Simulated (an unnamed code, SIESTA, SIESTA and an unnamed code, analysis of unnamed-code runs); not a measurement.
# H_i (on a bond, by Br) in LiBr (Fm-3m): how far do the levels depend on the basis, the k-points and the program? (SIESTA and the unnamed code)

Question: at which Fermi levels does H_i (on a bond, by Br) in LiBr (Fm-3m) change its charge, and how much of the answer depends on the basis, the k-points and the program? The model is a cell of 54 host atoms with 1 H put in.

Method: SIESTA numerical-orbital DFT, PBEsol, DZP basis, PseudoDojo 0.4.1 potentials converted to PSML; charged supercells in a uniform background, point-charge correction with alignment at far sites, in SIESTA and the unnamed code.

## Step 1: The structure

The cell holds 55 atoms: 27 Li, 27 Br and 1 H. Its edges and angles: a = 11.371 Å, b = 11.371 Å, c = 11.371 Å, α = 60.0°, β = 60.0°, γ = 60.0°. It derives from LiBr (space group Fm-3m). Nearest the centre at fractional (0.598, 0.402, 0.402): H55 at 0.00 Å, Li45 at 1.11 Å, Br28 at 1.57 Å, Br40 at 2.90 Å, Br44 at 2.90 Å, Br22 at 2.90 Å, Br26 at 2.90 Å, Li29 at 3.11 Å.

Structure file:

```xyz
55
Lattice="0.0019 8.0406 8.0406 8.0406 0.0019 8.0406 8.0406 8.0406 0.0019" Properties=species:S:1:pos:R:3 pbc="T T T"
Li    0.0000    0.0000    0.0000
Br    2.6805    2.6805    2.6805
Li    2.6802    2.6802    0.0006
Br    5.3608    5.3608    2.6812
Li    5.3604    5.3604    0.0013
Br    8.0410    8.0410    2.6818
Li    2.6802    0.0006    2.6802
Br    5.3608    2.6812    5.3608
Li    5.3604    2.6809    2.6809
Br    8.0410    5.3614    5.3614
Li    8.0406    5.3611    2.6815
Br   10.7212    8.0416    5.3620
Li    5.3604    0.0013    5.3604
Br    8.0410    2.6818    8.0410
Li    8.0406    2.6815    5.3611
Br   10.7212    5.3620    8.0416
Li   10.7209    5.3617    5.3617
Br   13.4014    8.0423    8.0423
Li    0.0006    2.6802    2.6802
Br    2.6812    5.3608    5.3608
Li    2.6809    5.3604    2.6809
Br    5.3614    8.0410    5.3614
Li    5.3611    8.0406    2.6815
Br    8.0416   10.7212    5.3620
Li    2.6809    2.6809    5.3604
Br    5.3614    5.3614    8.0410
Li    5.3611    5.3611    5.3611
Br    8.0416    8.0416    8.0416
Li    8.0413    8.0413    5.3617
Br   10.7218   10.7218    8.0423
Li    5.3611    2.6815    8.0406
Br    8.0416    5.3620   10.7212
Li    8.0413    5.3617    8.0413
Br   10.7218    8.0423   10.7218
Li   10.7215    8.0419    8.0419
Br   13.4020   10.7225   10.7225
Li    0.0013    5.3604    5.3604
Br    2.6818    8.0410    8.0410
Li    2.6815    8.0406    5.3611
Br    5.3620   10.7212    8.0416
Li    5.3617   10.7209    5.3617
Br    8.0423   13.4014    8.0423
Li    2.6815    5.3611    8.0406
Br    5.3620    8.0416   10.7212
Li    5.3617    8.0413    8.0413
Br    8.0423   10.7218   10.7218
Li    8.0419   10.7215    8.0419
Br   10.7225   13.4020   10.7225
Li    5.3617    5.3617   10.7209
Br    8.0423    8.0423   13.4014
Li    8.0419    8.0419   10.7215
Br   10.7225   10.7225   13.4020
Li   10.7221   10.7221   10.7221
Br   13.4027   13.4027   13.4027
H     6.4668    8.0414    8.0414
```

Screening for the image-charge correction: ε∞ = 3.56, ε0 = 12.63, computed on the host (DFPT, PBEsol (unnamed code)).

The cell's shortest repeat is 11.4 Å.

The primitive cell was relaxed at this level beforehand, to 38.49 Å³.

The defect-free supercell was relaxed beforehand, from displaced atoms: they ended at most 0.01 Å from the sites they started about, so the symmetric structure holds.

## Step 2: Band edges

Levels are counted from the valence top, which comes from the unit cell, dense mesh; the energy of the host comes from the defect-free supercell at the defects' own k-points, so that the host's part of the sampling error cancels.

host.fdf reads:

```
SystemName                      LiBr
SystemLabel                     host
NumberOfSpecies                 2
NumberOfAtoms                   2
%block ChemicalSpeciesLabel
  1    3 Li
  2   35 Br
%endblock ChemicalSpeciesLabel
LatticeConstant                 1.0 Ang
%block LatticeVectors
     0.000648000     2.680213000     2.680213000
     2.680213000     0.000648000     2.680213000
     2.680213000     2.680213000     0.000648000
%endblock LatticeVectors
AtomicCoordinatesFormat         Fractional
%block AtomicCoordinatesAndAtomicSpecies
     0.000000000     0.000000000     0.000000000  1
     0.500000000     0.500000000     0.500000000  2
%endblock AtomicCoordinatesAndAtomicSpecies
%block kgrid.MonkhorstPack
   10   0   0  0.00
    0  10   0  0.00
    0   0  10  0.00
%endblock kgrid.MonkhorstPack
XC.Functional                   GGA
XC.Authors                      PBEsol
PAO.BasisSize                   DZP
PAO.EnergyShift                 0.02 Ry
Mesh.Cutoff                     300 Ry
%block PAO.PolarizationScheme
  Li non-perturbative
%endblock PAO.PolarizationScheme
OccupationFunction              FD
ElectronicTemperature           0.01 eV
MaxSCFIterations                150
SCF.MustConverge                true
SCF.Mixer.Method                Pulay
SCF.Mixer.Weight                0.2
SCF.Mixer.History               10
SCF.DM.Tolerance                1.0e-4
SCF.H.Tolerance                 1.0e-3 eV
WriteForces                     true
Charge.Mulliken                 end
```

On the command line:

```
$ OMP_NUM_THREADS=1 siesta host.fdf > host.out
```

Output:

```text
Version         : 5.4.2

                           ***********************
                           *  WELCOME TO SIESTA  *
                           ***********************

[...]
reinit: Reading from file host.fdf

reinit: -----------------------------------------------------------------------
reinit: System Name: LiBr
reinit: -----------------------------------------------------------------------
reinit: System Label: host
reinit: -----------------------------------------------------------------------

initatom: Reading input for the pseudopotentials and atomic orbitals ----------
Species number:   1 Atomic number:    3 Label: Li
Species number:   2 Atomic number:   35 Label: Br

[... pseudopotential checks and orbital generation ...]

prinput: Basis input

PAO.BasisType split

%block ChemicalSpeciesLabel
    1    3 Li                      # Species index, atomic number, species label
    2   35 Br                      # Species index, atomic number, species label
%endblock ChemicalSpeciesLabel

%block PAO.Basis                 # Define Basis set
# WARNING: This information might be incomplete!
[...]
(Free)E + p*V (eV/cell)     -624.6779
Target enthalpy (eV/cell)     -624.6938
[...]
siesta: Final energy (eV):
siesta:  Band Struct. =    -190.798495
siesta:       Kinetic =     262.883972
siesta:       Hartree =      84.152219
siesta:         Exch. =    -170.646691
siesta:         Corr. =     -15.330519
siesta:   Exch.-corr. =    -185.977209
siesta:  Ion-electron =    -462.937000
siesta:       Ion-ion =    -322.815799
siesta:         Total =    -624.693817
siesta:         Fermi =      -5.584243
[...]
siesta: Stress tensor (static) (eV/Ang**3):
siesta:    -0.000414   -0.000054   -0.000054
siesta:    -0.000054   -0.000414   -0.000054
siesta:    -0.000054   -0.000054   -0.000414
[...]
siesta: Cell volume =         38.492879 Ang**3
[...]
siesta: Pressure (static):
siesta:                Solid            Molecule  Units
siesta:           0.00000451          0.00000451  Ry/Bohr**3
siesta:           0.00041432          0.00041432  eV/Ang**3
siesta:           0.66381188          0.66381188  kBar
[...]
mulliken: Qtot =       10.000

Mulliken Atomic Populations:
Atom #   charge [q] valence [e]  Species
     1    -0.543215    3.543215  Li
     2     0.543215    6.456785  Br
 Total    -0.000000

Job completed
```

Wall time 6 s (1 MPI rank of Arm Neoverse V1, shared host); peak memory 0.18 GiB.

The gap at this level is 5.54 eV.

Test of the sampling: at one point at (¼, ¼, ¼) the host's energy lies 22 meV an atom above its value on the primitive cell's dense mesh, a warning that formation energies at this sampling may be off by tenths of an eV.

(Continued in part 2 of 4.)

[Logs are printed without paths, hosts, clocks, repeated set-up lines and the standing remarks that a program may print on its own settings, such as how far it seeks lower states.]

[Hosts, paths, dates, database ids (printed as entryN), source tags and the programs' standing remarks are cut or masked in the printed files.]

[For some hosts the program warned that the k-mesh of the response run may be too coarse for force constants and the static dielectric constant; such warnings are not shown here.]

[Charge tables in the logs are Mulliken or Hirshfeld populations, whose sizes and signs can differ; where basis functions stand at a vacancy, SIESTA counts their charge against the missing atom's valence.]

[In relaxation paths of CP2K, step 0 can be the structure after the first move, since the trajectory file begins there, and the last row can be the final structure solved once more.]
